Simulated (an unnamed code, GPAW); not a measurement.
# Accuracy in the optics of Sn2SO (model structure), part 2 of 2

Aim: to see which settings the spectrum of Sn2SO (model structure) depends on. The structure is a model built here, which may or may not match a known phase. It was built so: 1 of the 2 S atoms of the cell replaced by O in the Cmcm structure of SnS. The cell is first relaxed with the unnamed code.

GPAW 26.7.0; DFT, PBE, plane-wave PAW (GPAW data sets), scalar-relativistic, RPA, optical limit.

So far. Step 3 (Ground state): The gap, 0.14 eV, is so small that the occupations stay smeared, and the carriers that the smearing makes get a Drude term.

## 7. ALDA kernel

ALDA on top of RPA lets exchange and correlation respond too.

This step: DFT, PBE, plane-wave PAW (GPAW data sets), scalar-relativistic, linear-response TDDFT with the ALDA kernel, optical limit (GPAW 26.7.0).

df.py

```python
from gpaw.response.df import DielectricFunction

df = DielectricFunction('full.gpw', frequencies={'type': 'nonlinear', 'domega0': 0.03, 'omega2': 8},
                        ecut=30,
                        eta=0.05,
                        nbands=61,
                        rate=0.1,
                        txt='df.txt')
for direction in ['x']:
    df.get_dielectric_function(xc='ALDA', direction=direction, filename=f'df_{direction}.csv')
```

Started as:

```console
> OMP_NUM_THREADS=1 python df.py
```

Log:

```text
Using integrator: PointIntegrator
NonLinearFrequencyDescriptor(from 0.000 to 53.065 eV, 473 points)
Nonperiodic BCs:  [False False False]
Using integrator: PointIntegrator
NonLinearFrequencyDescriptor(from 0.000 to 53.065 eV, 473 points)
Nonperiodic BCs:  [False False False]
Using integrator: PointIntegrator

Calculating chi0 body with:
    Ground state adapter containing:
    Number of spins: 1
    Number of kpoints: 800
    Number of irreducible kpoints: 227
    Number of completely occupied states: 19
    Number of partially occupied states: 21

[...]
Integral kind: spectral function wings

Calculating drude chi0 with:
    Number of frequency points:473
    Plasma frequency decay rate: 0.1 eV

    Ground state adapter containing:
    Number of spins: 1
    Number of kpoints: 800
    Number of irreducible kpoints: 227
    Number of completely occupied states: 19
    Number of partially occupied states: 21

Symmetries of q_c:
    Direct symmetries (Uq -> q): 2
    Indirect symmetries (TUq -> q): 2
In total 4 allowed symmetries.

227 groups of equivalent kpoints. 71.625% reduction.

Integral kind: intraband
Plasma frequency:
[[1.06+0.j 0.  +0.j 0.  -0.j]
 [0.  +0.j 0.57-0.j 0.  +0.j]
 [0.  -0.j 0.  +0.j 0.14+0.j]]
```

This step gave:

```
centre of weight of the strongest loss peak in the window : 16.18 eV
```

The Im ε has structure finer than the step of the table below, so its rows give means over 1 eV, whole bins alone (the curve runs from 0.305 to 19.9 eV). Peaks (eV: height): base run 0.6: 35.2, 1.7: 19.8, 2.7: 21.9, 3.6: 16.3; ALDA kernel 0.6: 35.4, 1.7: 20.2, 2.3: 22.6, 3.6: 16.6.

The runs together. The Im ε by photon energy; means over each step:

| photon energy (eV) | base run | ALDA kernel |
| --- | --- | --- |
| 1 | 11.4 | 11.5 |
| 2 | 15.6 | 16.1 |
| 3 | 15.3 | 15.5 |
| 4 | 10.7 | 11.0 |
| 5 | 8.21 | 8.49 |
| 6 | 4.00 | 4.10 |
| 7 | 2.46 | 2.62 |
| 8 | 2.69 | 2.92 |
| 9 | 2.19 | 2.37 |
| 10 | 1.98 | 2.16 |
| 11 | 1.50 | 1.58 |
| 12 | 1.30 | 1.21 |
| 13 | 0.792 | 0.741 |
| 14 | 0.606 | 0.563 |
| 15 | 0.463 | 0.451 |
| 16 | 0.423 | 0.421 |
| 17 | 0.337 | 0.335 |
| 18 | 0.326 | 0.328 |
| 19 | 0.246 | 0.254 |

The centre of weight of the strongest loss peak goes from 16.1 to 16.2 eV.

## 8. Fewer bands

The geometry of step 5 again, with the band count changed.

How many empty bands does the window need?

This step: DFT, PBE, plane-wave PAW (GPAW data sets), scalar-relativistic, RPA, optical limit (GPAW 26.7.0).

df.py

```python
from gpaw.response.df import DielectricFunction

df = DielectricFunction('full.gpw', frequencies={'type': 'nonlinear', 'domega0': 0.03, 'omega2': 8},
                        ecut=30,
                        eta=0.05,
                        nbands=33,
                        rate=0.1,
                        txt='df.txt')
for direction in ['x']:
    df.get_dielectric_function(xc='RPA', direction=direction, filename=f'df_{direction}.csv')
```

Started as:

```console
> OMP_NUM_THREADS=1 python df.py
```

Log:

```text
Using integrator: PointIntegrator
NonLinearFrequencyDescriptor(from 0.000 to 36.000 eV, 420 points)
Nonperiodic BCs:  [False False False]
Using integrator: PointIntegrator
NonLinearFrequencyDescriptor(from 0.000 to 36.000 eV, 420 points)
Nonperiodic BCs:  [False False False]
Using integrator: PointIntegrator

Calculating chi0 body with:
    Ground state adapter containing:
    Number of spins: 1
    Number of kpoints: 800
    Number of irreducible kpoints: 227
    Number of completely occupied states: 19
    Number of partially occupied states: 21

[...]
Integral kind: spectral function wings

Calculating drude chi0 with:
    Number of frequency points:420
    Plasma frequency decay rate: 0.1 eV

    Ground state adapter containing:
    Number of spins: 1
    Number of kpoints: 800
    Number of irreducible kpoints: 227
    Number of completely occupied states: 19
    Number of partially occupied states: 21

Symmetries of q_c:
    Direct symmetries (Uq -> q): 2
    Indirect symmetries (TUq -> q): 2
In total 4 allowed symmetries.

227 groups of equivalent kpoints. 71.625% reduction.

Integral kind: intraband
Plasma frequency:
[[1.06+0.j 0.  +0.j 0.  -0.j]
 [0.  +0.j 0.57-0.j 0.  +0.j]
 [0.  -0.j 0.  +0.j 0.14+0.j]]
```

The runs together. The Im ε by photon energy; read off at these points:

| photon energy (eV) | base run | fewer bands |
| --- | --- | --- |
| 0.50 | 20.2 | 20.1 |
| 1.00 | 5.96 | 5.95 |
| 1.50 | 14.8 | 14.7 |
| 1.66 | 19.8 | 19.7 |
| 2.00 | 10.5 | 10.4 |
| 2.50 | 21.5 | 21.4 |
| 2.74 | 21.9 | 22.1 |
| 3.00 | 13.6 | 13.6 |
| 3.50 | 16.1 | 16.1 |
| 4.00 | 8.74 | 8.73 |
| 4.50 | 7.55 | 7.45 |
| 5.00 | 7.51 | 7.46 |
| 5.50 | 5.66 | 5.70 |
| 6.00 | 4.09 | 4.07 |
| 6.50 | 3.11 | 3.10 |
| 7.00 | 1.66 | 1.67 |
| 7.50 | 3.21 | 3.18 |
| 8.00 | 3.33 | 3.31 |
| 8.50 | 2.21 | 2.18 |
| 9.00 | 2.26 | 2.27 |
| 9.50 | 1.97 | 1.98 |
| 10.00 | 2.08 | 2.11 |
| 10.50 | 1.82 | 1.90 |
| 11.00 | 1.54 | - |
| 11.50 | 1.51 | - |
| 12.00 | 1.22 | - |
| 12.50 | 0.990 | - |
| 13.00 | 0.674 | - |
| 13.50 | 0.788 | - |
| 14.00 | 0.521 | - |
| 14.50 | 0.499 | - |
| 15.00 | 0.462 | - |
| 15.50 | 0.476 | - |
| 16.00 | 0.371 | - |
| 16.50 | 0.425 | - |
| 17.00 | 0.322 | - |
| 17.50 | 0.340 | - |
| 18.00 | 0.306 | - |
| 18.50 | 0.290 | - |
| 19.00 | 0.242 | - |
| 19.50 | 0.239 | - |

The most distinct maxima of the Im ε (base run) lie at 0.56, 1.66, 2.74 and 3.55 eV, the highest at 0.556 eV.

## 9. What came out

| Property | Result |
| --- | --- |
| centre of weight of the strongest loss peak in the window, first axis | 16.1 eV |

The centre of weight of the loss peak changes by under 1 % in “ALDA kernel”. The carriers' damping of 0.1 eV is typed, not computed; it shapes the response at the lowest energies. Spin-orbit coupling is left out although heavy atoms are present. The gap is so small that the smearing puts carriers across it; at a true gap they would be absent, and excitons are missing too. In this version of GPAW the matrix elements of the optical limit are incomplete, which can lower ε − 1 by up to a tenth where first-row anions or d states rule, and shift it by more in d metals. GPAW's carrier term has the form −ωp²/(ω + i·rate)², which damps like twice the rate and fails at low energy, so the curves leave the lowest energies out. In the base run the sum runs over mesh points 0.20 Å⁻¹ apart with no interpolation, so peaks are partly noise of the mesh, and the Drude plasma energy, a sum over the Fermi surface, isn't converged.

[Machine, clock and banner lines and Python warnings are left out of the logs.]

[Logs are printed without paths, hosts, clocks, repeated set-up lines and the standing remarks that a program may print on its own settings, such as how far it seeks lower states.]

[Hosts, paths, dates, database ids (printed as entryN), source tags and the programs' standing remarks are cut or masked in the printed files.]
